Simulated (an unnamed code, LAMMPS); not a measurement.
# A ladder of settings on aqueous H3O+ and HSO4-, 1.6 mol of acid per kg of water at 300 K (224 atoms)

One fixed geometry of aqueous H3O+ and HSO4-, 1.6 mol of acid per kg of water at 300 K (224 atoms) is solved on a ladder of settings. A setting counts as converged where the r.m.s. difference of forces stays under 1 % of the r.m.s. force.

Main program and level: unnamed code; Kohn-Sham DFT, PBE+D4, PAW (set soft_2), plane waves.

## Step 1: Set-up

The cell holds 224 atoms: 78 O, 2 S and 144 H. Its edges and angles: a = 13.037 Å, b = 13.037 Å, c = 13.037 Å, α = 90.0°, β = 90.0°, γ = 90.0°. 68 H2O, 2 H3O+, 2 HSO4- placed at random, at 1.09 g/cm³; overlaps pushed apart, then 10 ps at 420 K with MMFF94 bonds, angles, torsions, charges and radii (Halgren, J. Comput. Chem. 17, 490 (1996)) in harmonic and 12-6 forms; SPC/E water (Berendsen, Grigera and Straatsma, J. Phys. Chem. 91, 6269 (1987)). Snapshot after 20 ps at 300 K and fixed volume.

What the set-up can't give: The network of contacts between molecules at the start is that of the classical potential that made the cell, and needn't be the one that DFT or experiment would give. The density was typed from a rule of thumb and may lie off the real one at this temperature. The Brillouin zone is sampled at Γ only, in a cell whose shortest periodic width is 13 Å.

## Step 2: The classical run that made the cell

A classical potential supplies the starting structure, since it reaches far longer times than DFT.

This step: classical MD, MMFF94 bonds, angles, torsions, charges and radii (Halgren, J. Comput. Chem. 17, 490 (1996)) in harmonic and 12-6 forms; SPC/E water (Berendsen, Grigera and Straatsma, J. Phys. Chem. 91, 6269 (1987)) (LAMMPS 22 Jul 2025 - Update 4).

in.lmp

```
# aqueous H3O+ and HSO4-, 1.6 mol of salt per kg of water
units real
atom_style full
boundary p p p
bond_style harmonic
angle_style harmonic
dihedral_style opls
improper_style harmonic
special_bonds lj 0 0 0.5 coul 0 0 0.75
read_data data.lmp
neigh_modify delay 0 every 1 check yes one 4000
comm_modify cutoff 12.0
timestep 0.5
thermo_style custom step time temp pe press density
thermo_modify norm yes
# push overlapping molecules apart
pair_style soft 2.6
pair_coeff * * 0.0
variable a equal ramp(1,60)
fix ad all adapt 1 pair soft a * * v_a
velocity all create 420 874266 mom yes dist gaussian
fix lim all nve/limit 0.03
fix lan all langevin 420 420 50 874267 zero yes
thermo 1000
run 3000 post no
unfix ad
pair_style lj/cut/coul/long 9.0
pair_modify mix arithmetic tail yes
pair_coeff 1 1 0.0763 3.0430   # O
pair_coeff 2 2 0.2681 3.4180   # S
pair_coeff 3 3 0.0763 3.0960   # O
pair_coeff 4 4 0.0100 1.2000   # H
pair_coeff 5 5 0.0763 3.3270   # O
pair_coeff 6 6 0.1553 3.1660   # O
# [... 20 lines left out ...]
compute msd all msd com yes
thermo 5000
fix md all nvt temp 300 300 100
run 20000 post no
print "== T300: mean square displacement over the hold $(c_msd[4]:%.2f) A^2"
unfix md
uncompute msd
write_dump all custom T300.dump id type xs ys zs modify sort id
```

On the command line:

```
$ lmp -in in.lmp -log none -nocite
```

Numbers of over 12 decimals in the logs are rounded to 6 here.

The log of the run:

```text
LAMMPS (22 Jul 2025 - Update 4)
Reading data file ...
  orthogonal box = (0 0 0) to (13.03711 13.03711 13.03711)
  224 atoms
  orthogonal box = (0 0 0) to (13.03711 13.03711 13.03711)
  152 bonds
  88 angles
  6 dihedrals
   Step          Time           Temp          PotEng         Press         Density
         0   0              420            0.40653584     10627.443      1.0919995
      1000   500            400.2942       1.006574       36326.698      1.0919995
      2000   1000           438.8616       1.0030549      52562.66       1.0919995
      3000   1500           354.64371      1.0380488      53041.624      1.0919995
[... 30 lines left out ...]
   Step          Time           Temp          PotEng         Press         Density
[... 4 lines left out ...]
   Step          Time           Temp          PotEng         Press         Density
[... 2 lines left out ...]
     25000   24000          273.44129     -5.9683589      2791.5182      1.0919995
     30000   29000          311.06766     -5.9949433     -1300.3636      1.0919995
     35000   34000          269.66183     -6.0579883     -1757.0443      1.0919995
     37000   36000          307.66182     -6.1614994      782.67389      1.0919995
== T300: mean square displacement over the hold 20.14 A^2
```

The input also reads data.lmp (atoms, bonds and types; not printed here).

## Step 3: Plane-wave single point

The first run fixes the reference, at a cutoff of 420 eV.

input.yaml

```yaml
crystal:
  lattice:
    - [13.03711, 0.0, 0.0]
    - [0.0, 13.03711, 0.0]
    - [0.0, 0.0, 13.03711]
  atoms:
    - { symbol: O, position: [0.55879, 0.09973, 0.99877] }
    - { symbol: S, position: [0.51929, 0.98298, 0.98719] }
    - { symbol: O, position: [0.54662, 0.9389, 0.08717] }
    - { symbol: O, position: [0.5756, 0.94521, 0.90047] }
    - { symbol: O, position: [0.40982, 0.00041, 0.96804] }
    - { symbol: H, position: [0.63117, 0.08371, 0.01478] }
    - { symbol: O, position: [0.13744, 0.38595, 0.1318] }
    - { symbol: S, position: [0.02873, 0.37475, 0.18164] }
    - { symbol: O, position: [0.05421, 0.39464, 0.28766] }
    - { symbol: O, position: [0.99408, 0.27391, 0.15474] }
    - { symbol: O, position: [0.9794, 0.45599, 0.13024] }
    - { symbol: H, position: [0.12273, 0.41901, 0.06365] }
    - { symbol: O, position: [0.90777, 0.86836, 0.79363] }
    - { symbol: H, position: [0.85623, 0.91016, 0.75896] }
    - { symbol: H, position: [0.87757, 0.83031, 0.85282] }
    - { symbol: H, position: [0.95216, 0.91752, 0.83027] }
    - { symbol: O, position: [0.58078, 0.91332, 0.5818] }
    - { symbol: H, position: [0.5408, 0.8719, 0.63266] }
    - { symbol: H, position: [0.54814, 0.90588, 0.51291] }
    - { symbol: H, position: [0.64914, 0.87677, 0.57979] }
    - { symbol: O, position: [0.32624, 0.33016, 0.12559] }
    - { symbol: H, position: [0.25486, 0.34836, 0.14696] }
    - { symbol: H, position: [0.32595, 0.26158, 0.09123] }
    - { symbol: O, position: [0.33047, 0.23413, 0.77411] }
    - { symbol: H, position: [0.26468, 0.19891, 0.79184] }
    - { symbol: H, position: [0.35124, 0.28012, 0.83188] }
    - { symbol: O, position: [0.45933, 0.80193, 0.22934] }
    - { symbol: H, position: [0.49702, 0.86197, 0.20003] }
    - { symbol: H, position: [0.43674, 0.75568, 0.17247] }
    - { symbol: O, position: [0.00282, 0.67992, 0.54136] }
    - { symbol: H, position: [0.9925, 0.61268, 0.50593] }
    - { symbol: H, position: [0.95719, 0.7328, 0.50966] }
    [... 186 atom lines left out ...]
    - { symbol: O, position: [0.85676, 0.28723, 0.41421] }
    - { symbol: H, position: [0.91111, 0.27809, 0.46756] }
    - { symbol: H, position: [0.84207, 0.36198, 0.40523] }
    - { symbol: O, position: [0.22923, 0.43607, 0.51909] }
    - { symbol: H, position: [0.22182, 0.50581, 0.48802] }
    - { symbol: H, position: [0.19194, 0.38477, 0.47595] }
kpoints:
  mp_grid: { grid: [1, 1, 1] }
hamiltonian:
  xc: pbe
  dispersion: d4
scf:
  occupations: { method: fermi_dirac, width: 0.025 }
output:
  forces: true
  stress: true
  populations: intrinsic
  dos:
    method: { smearing: { sigma: 0.1 } }
    de: 0.1
    projected: { site_lists: { H: [H], O: [O], S: [S] } }
  eigenvalues: true
  write_density: true
  write_potential: true
  volumetric_format: npy
  elf: true
```

On the command line:

```
$ dft run input.yaml --threads 8 --pin off --max-ram 15872MiB --backend cpu --events-out ev --progress --plain --runs-dir out
```

The log of the run:

```text
Engine: dft, aarch64-unknown-linux-gnu
Pseudopotentials: kind: paw
Pseudopotential: O, paw, valence charge 6, recommended cutoff 420 eV (normal), O.paw
Pseudopotential: S, paw, valence charge 6, recommended cutoff 420 eV (normal), S.paw
Pseudopotential: H, paw, valence charge 1, recommended cutoff 420 eV (normal), H.paw
[... 5 lines on functional and potentials left out ...]
Crystal: 224 atoms, lattice volume = 2215.869 Å³
Basis set: ecut = 420 eV, 43387 PW (Γ), exchange–correlation on 180×180×180 points (8 copies of the dense FFT grid, shifted against one another)
Bands: 536, of which v1, the nominal top of the filled ones, is band 312 counted from 1 (311 counted from 0)
Symmetry: 1 space group operations
Space group: P1 (ITA 1), of the structure as read, at distance tolerance 1.3e-4 Å
k-points: 1
[... 7 lines on functional and potentials left out ...]
Initial density: superposition of atomic densities (neutral atoms: chi_scale 0, normalization atom), corrected by the library's trained network
Initial wavefunctions: pseudopotential atomic-orbital guess
Functional: x = pbe(κ = 0.804, μ = 0.219515), c = pbe(β = 0.066725)
SCF iter   1: F=—  HF=-48379.806543 eV  |F-HF|=—  |Δ(HF+E_count)|=         —  Δρ=3.31e-3  dr2=3.18e-1  ethr=1.77e-3  ⟨swp⟩=7.0  Hψ=2574  notcnv=0  defer=102
preconditioner: auto → Resta (q_TF=auto, 2.209 Å⁻¹)  ε∞=2.2  [insulator: Δε(μ)=4.239 eV  Ē_g=17.878 eV  σ=0.025 eV  W_gap=1.00  n_scr=436 (ndim 8)  ℏωp=19.6 eV  f_vac=0.274  D(μ)=0.00/eV (n_scr^D=0)  ε∞_Penn≈2.2]
SCF iter   2: F=—  HF=-48379.639993 eV  |F-HF|=—  |Δ(HF+E_count)|=   1.67e-1  Δρ=1.66e-3  dr2=7.46e-2  ethr=5.10e-5  ⟨swp⟩=2.0  Hψ=933  notcnv=0  defer=216
SCF iter   3: F=—  HF=-48379.600101 eV  |F-HF|=—  |Δ(HF+E_count)|=   3.99e-2  Δρ=8.55e-4  dr2=2.09e-2  ethr=1.19e-5  ⟨swp⟩=2.0  Hψ=640  notcnv=0  defer=216
SCF iter   4: F=—  HF=-48379.593443 eV  |F-HF|=—  |Δ(HF+E_count)|=   6.66e-3  Δρ=2.42e-4  dr2=1.51e-3  ethr=3.35e-6  ⟨swp⟩=2.0  Hψ=640  notcnv=0  defer=216
SCF iter   5: F=—  HF=-48379.593349 eV  |F-HF|=—  |Δ(HF+E_count)|=   9.40e-5  Δρ=1.30e-4  dr2=3.27e-4  ethr=2.42e-7  ⟨swp⟩=2.0  Hψ=631  notcnv=0  defer=216
SCF iter   6: F=—  HF=-48379.593303 eV  |F-HF|=—  |Δ(HF+E_count)|=   4.59e-5  Δρ=5.51e-5  dr2=5.76e-5  ethr=5.25e-8  ⟨swp⟩=3.0  Hψ=632  notcnv=0  defer=216
SCF iter   7: F=—  HF=-48379.593519 eV  |F-HF|=—  |Δ(HF+E_count)|=   2.15e-4  Δρ=1.43e-5  dr2=3.88e-6  ethr=9.24e-9  ⟨swp⟩=2.0  Hψ=841  notcnv=0  defer=216
SCF iter   8: F=—  HF=-48379.593521 eV  |F-HF|=—  |Δ(HF+E_count)|=   1.91e-6  Δρ=8.57e-6  dr2=1.38e-6  ethr=6.21e-10  ⟨swp⟩=3.0  Hψ=694  notcnv=0  defer=216
SCF iter   9: F=-48379.593521 eV  HF=-48379.593521 eV  |F-HF|=1.09e-8  |Δ(HF+E_count)|=   1.28e-7  Δρ=1.95e-6  dr2=7.79e-8  ethr=1.60e-11  ⟨swp⟩=19.0  Hψ=5157  notcnv=0
SCF 1 converged in 9 iterations: F = -48379.593521 eV  dr2 = 7.79e-8
  greatest PAW one-centre occupation: 0.880 electrons in one spin orbital (limit 2), on the O atom at site 10 (counted from 0), in its partial waves of l = 0
WARN: The input density's exchange-correlation potential varies sharply where the density is thin. Do not read a vacuum level from v_tot or v_xc, or from such a field of the output density. On a cell that repeats whose density bears no net charge and no dipole along the vacuum's axis use v_es (v_loc + v_h of the components); [...]
SCF converged after 9 iterations
Free energy (F): -48379.593521 eV
Harris-Foulkes:  -48379.593521 eV  (|F-HF|=1.09e-8)
Internal energy: -48379.593521 eV  (E = F + TS)
E sigma→0 (E₀):  -48379.593521 eV
Fermi energy:    0.235393 eV
--- Per-component energies (eV) ---
  E_band       = -5961.922465
  E_kinetic    = 15860.118215
  E_local      = -51044.718770  (includes V_loc(G=0)·N_el)
  E_nonlocal   = 4048.628325
  E_hartree    = 18610.413212
  E_xc         = -7179.001475
  E_vxc        = -9102.163965  (∫ρ·V_xc dr)
  E_paw        = -13653.410273  (= ΣΔE_a)
  E_vpaw       = -2944.648507  (= ΣTr[D̂ρ^β])
  E_aug_tail   = 0.029289  (compensation charges beyond the density's cutoff)
  E_ewald      = -15014.184369
  E_disp       = -7.467676  (pairwise vdW)
  E_smearing   = -0.000000  (= −TS)
  E_closure    = -0.000000  (closes the sum)
  Σ components = -48379.593521   (vs F -48379.593521, Δ=0.00e0)
--- Forces (eV/Å), atoms counted from 1 ---
  atom   1  O     -0.41631782    -0.55342505    -0.05422962
  atom   2  S      0.73168742     2.70834393     0.64980721
  atom   3  O     -1.32786828    -0.37517294    -0.36442241
  atom   4  O      0.36385194    -0.73075394     0.25594827
  atom   5  O     -0.22846082    -0.39717498     0.41842990
  atom   6  H      1.46554238     0.61498063     0.23759977
  atom   7  O      0.95801488     0.00145359    -1.03409726
  atom   8  S      2.94845073     0.20314791     0.41677312
  atom   9  O     -0.63268655    -0.42528382     1.03646404
  atom  10  O     -0.79503229    -1.11239081    -0.84352297
  atom  11  O     -2.43047003     2.33725118    -0.22954000
  atom  12  H      0.71617740    -0.13712430    -0.30943200
  atom  13  O      1.01982588    -0.75610186    -0.02562258
  atom  14  H     -1.43826458     0.45381476    -0.30348463
[...]
atom 223  H      0.14384937    -1.00592125     0.36616941
  atom 224  H      0.36348913     0.60211757     0.19651422
  max |Σ_I F_I| component: 7.38e-5 eV/Å
--- Stress (GPa, compression-positive) ---
       -1.087951       0.024078       0.146520
        0.024077      -1.413344       0.028290
        0.146520       0.028290      -0.875168
  P = ⅓ Tr σ = -1.1255 GPa (-11.255 kbar)
--- Band table (eV) ---
  k-point 0: bands = ["-27.2266", "-26.3202", "-23.9398", "-23.3993", [... 520 levels ...], "11.3755", "11.3921", "11.4277", "11.4378", "11.4855", "11.4942", "11.5185", "11.5611", "11.5702", "11.5981", "11.6183", "11.6695"]
--- intrinsic populations: 224 sites ---
  site symbol       q [e]
     0      O      6.7799
     1      S      3.5641
     2      O      6.8357
[...]
223      H      0.6334
  spilling = 0.000000 (of n_electrons = 624.000000)
```

Run time: 27 s. Hardware: 8 threads of Arm Neoverse V2, shared host; peak memory 3.3 GiB.

The column dr2 measures how far the density is from self-consistency, as an energy; F and HF (Harris–Foulkes) agree once it is small.

The program notes that the exchange-correlation potential is rough where the density is thin.

The run gave:

| Quantity | Value |
| --- | --- |
| free energy | -48379.5935 eV |
| free energy per atom | -215.9803 eV/atom |
| SCF cycles | 9 |
| pressure | -1.125 GPa |
| r.m.s. force component | 0.573 eV/Å |
| longest force | 3.38 eV/Å |
| Fermi energy | 0.2354 eV |
| gap (highest filled to lowest empty level) | 4.009 eV |

The r.m.s. force component of 0.57 eV/Å and the pressure of -1.1 GPa set the scale for the differences below.

(Part 1 of 4 ends here.)

[Logs are printed without paths, hosts, clocks, repeated set-up lines and the standing remarks that a program may print on its own settings, such as how far it seeks lower states.]

[Hosts, paths, dates, database ids (printed as entryN), source tags and the programs' standing remarks are cut or masked in the printed files.]

[The MMFF94 radii named for the starting cell were scaled by 0.96; in molecules described by MMFF94, hydrogen bound to N, O or S took a small fixed 12-6 site in their place.]
